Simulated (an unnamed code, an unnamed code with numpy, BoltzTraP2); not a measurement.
## BP: hole mobility, acoustic against temperature, fitted and tested on a withheld row

System: BP, 1 B and 1 P in the cell, space group F-43m. Cell as run: a = 3.209, b = 3.209, c = 3.209 Å, angles 60.0, 60.0, 60.0°, 2 atoms. From the study “What limits the mobility in BP”.

Method: DFT LDA, scalar-relativistic, plane waves, PAW (unnamed code). Settings shared by all rows: cutoff 420 eV. The relaxation-time mobilities include in-scattering, computed again from the inputs after a first pass without it. Two models stand side by side: the polaron model dresses the carrier and counts polar modes alone, while the relaxation-time model keeps the bare mass and adds acoustic and impurity scattering, so their mobilities need not agree. Hellwarth's formula also reads low where kT is well under the phonon energy, by about 3kT/2ħω. These are closed-form models on parabolic, isotropic bands, good for trends.

Models at n = N_ionised = 1e16 cm^-3; no intervalley or optical deformation scattering.

Computed values, one withheld:

| temperature (K) | hole mobility, acoustic (cm²/Vs) |
| --- | --- |
| 100 | 325000 |
| 150 | 177000 |
| 200 | 115000 |
| 300 | ? |
| 400 | 40600 |
| 500 | 29000 |
| 700 | 17500 |

Q: Fit the rows given and predict the hole mobility, acoustic at temperature = 300 K.

**Law.** Phonon-limited mobilities often follow a power of the temperature over a limited range, a straight line of ln μ against ln T. Only rows from 200 K up are used. In symbols, ln μ = c0 + c1 ln T, with hole mobility, acoustic in cm²/Vs.

**Fit.** Least squares on 4 rows: the means are 6.01388 for ln T and 10.5773 for ln μ; the sums about the means are Sxx = 0.841449 and Sxy = -1.26466. So c1 = Sxy/Sxx = -1.5029 and c0 = 10.5773 − c1 × 6.01388 = 19.616.

| temperature (K) | ln T | ln μ | computed | fit | computed − fit |
| --- | --- | --- | --- | --- | --- |
| 200 | 5.2983 | 11.6527 | 115000 | 115057.2 | -57.2 |
| 400 | 5.9915 | 10.6115 | 40600 | 40594.0 | 6.0 |
| 500 | 6.2146 | 10.2751 | 29000 | 29029.8 | -29.8 |
| 700 | 6.5511 | 9.7700 | 17500 | 17506.9 | -6.9 |

The exponent is c1 = -1.5, so μ goes as T^-1.5 over this range. This recovers the T^(−3/2) law that the deformation-potential formula has built in.

**Prediction.** At temperature = 300 K, ln T = 5.7038, the fit gives ln μ = 11.0438, so the law predicts 62552.3 cm²/Vs. The computed value is 62500 cm²/Vs, 52.3 below the prediction (0.1 % of it). The row lies between fitted rows, so this is an interpolation.

Wall times in the study that this comes from, which may hold more runs than are used here (LDA, BP, 2 atoms), all on 2 threads of Arm Neoverse V1, shared host:

| program | run | k-mesh | cutoff | dense mesh | runs | wall time |
| --- | --- | --- | --- | --- | --- | --- |
| unnamed code | SCF | 6×6×6 | 420 eV | – | 1 | 0.42 s |
| unnamed code | SCF | 10×10×10 | 420 eV | – | 2 | 0.92 to 1.1 s each |
| unnamed code | SCF, dense-mesh levels and bands, from a saved state | 10×10×10 | 420 eV | 24×24×24 | 1 | 5.4 s |
| unnamed code | SCF and states at listed k-points, from a saved state | 10×10×10 | 420 eV | – | 3 | 1.2 to 2.1 s each |
| BoltzTraP2 | BoltzTraP2 interpolation and integration | – | – | 24×24×24 | 1 | 8.8 s |
| unnamed code | SCF and states at listed k-points | 8×8×8 | 420 eV | – | 4 | 0.88 to 1.4 s each |
| unnamed code | SCF | 8×8×8 | 420 eV | – | 3 | 0.57 to 0.95 s each |
| unnamed code | relaxation of atoms and states at listed k-points | 8×8×8 | 420 eV | – | 2 | 4.3 to 4.5 s each |
| unnamed code | DFPT phonons | 10×10×10 | 420 eV | – | 1 | 14 s |

[Hosts, paths, dates, database ids (printed as entryN), source tags and the programs' standing remarks are cut or masked in the printed files.]
